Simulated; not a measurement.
## SnO2 (Cassiterite, P4_2/mnm): mode 5 B1u against volume, fitted and tested on a withheld row

System: SnO2 (Cassiterite, P4_2/mnm), 4 O and 2 Sn in the cell. From the study “SnO2 (Cassiterite, P4_2/mnm): zone-centre modes under pressure”.

Method: DFT PBE, scalar-relativistic, plane waves, PAW; PAW set soft_1. Settings shared by all rows: cutoff 420 eV. With the field response the log warns that the k mesh is coarse for the force constants too, so the frequencies are to be taken as unconverged. These are harmonic frequencies at zero temperature: anharmonic shifts, linewidths and thermal expansion are left out. Spin-orbit coupling is left out, which can matter for the heavy elements here. Only the zone centre was solved, so an instability at another wavevector cannot show here.

Without the LO-TO term; each mode is tracked from rest by its pattern, and modes that stay within 0.3 cm⁻¹ of each other stand once; the 10 lowest of 11 levels; imaginary frequencies occur in the series; shape and atoms are relaxed in each cell where symmetry leaves them free.

Computed values, one withheld:

| volume (Å³/atom) | mode 5 B1u (cm⁻¹) |
| --- | --- |
| 11.319 | 144.73 |
| 11.571 | ? |
| 11.822 | 144.02 |
| 12.074 | 143.26 |
| 12.325 | 142.30 |
| 12.451 | 141.75 |
| 12.577 | 141.16 |
| 12.828 | 139.91 |
| 13.08 | 138.58 |
| 13.331 | 137.21 |

**Question.** What mode 5 B1u should the row at volume = 11.571 Å³/atom hold? Fit a suitable law to the other rows.

**Law.** A mode obeys ln ω = const − γ ln V where its Grüneisen parameter γ is constant; over this range γ drifts, so a cubic in u = ln(V/12.451) is fitted. In symbols, ln ω = c0 + c1 u + c2 u² + c3 u³, with mode 5 B1u in cm⁻¹.

**Fit.** Least squares on 9 rows gives c0 = 4.95403, c1 = -0.39589, c2 = -1.4658 and c3 = 4.10919.

| volume (Å³/atom) | ln ω | computed | fit | computed − fit |
| --- | --- | --- | --- | --- |
| 11.319 | 4.9749 | 144.73 | 144.733 | -0.003 |
| 11.822 | 4.9700 | 144.02 | 144.033 | -0.013 |
| 12.074 | 4.9647 | 143.26 | 143.265 | -0.005 |
| 12.325 | 4.9579 | 142.30 | 142.295 | 0.005 |
| 12.451 | 4.9541 | 141.75 | 141.745 | 0.005 |
| 12.577 | 4.9499 | 141.16 | 141.161 | -0.001 |
| 12.828 | 4.9410 | 139.91 | 139.914 | -0.004 |
| 13.08 | 4.9314 | 138.58 | 138.580 | 0.000 |
| 13.331 | 4.9215 | 137.21 | 137.204 | 0.006 |

At u = 0 the slope gives γ = −c1 = 0.396, and γ changes by −2 c2 = 2.93 per unit of ln V.

**Prediction.** At volume = 11.571 Å³/atom, the fit gives ln ω = 4.9736, so the law predicts 144.540 cm⁻¹. The computed value is 144.52 cm⁻¹, 0.020 below the prediction (under 0.1 % of it). The row lies between fitted rows, so this is an interpolation.

Measured cost of this study's runs, whether or not they are used above (PBE, SnO2, 6 atoms, cutoff 420 eV), all on 4 threads of Arm Neoverse N1, shared host:

| run | k-mesh | runs | wall time |
| --- | --- | --- | --- |
| cell relaxation | 4×4×6 | 1 | 6.5 s |
| cell relaxation | 6×6×8 | 1 | 20 s |
| cell relaxation | 10×10×12 | 10 | 21 to 70 s each |
| DFPT phonons and Raman tensors | 10×10×12 | 1 | 21 min |
| DFPT phonons | 10×10×12 | 9 | 8.5 to 11 min each |

[Hosts, paths, dates, database ids (printed as entryN), source tags and the programs' standing remarks are cut or masked in the printed files.]
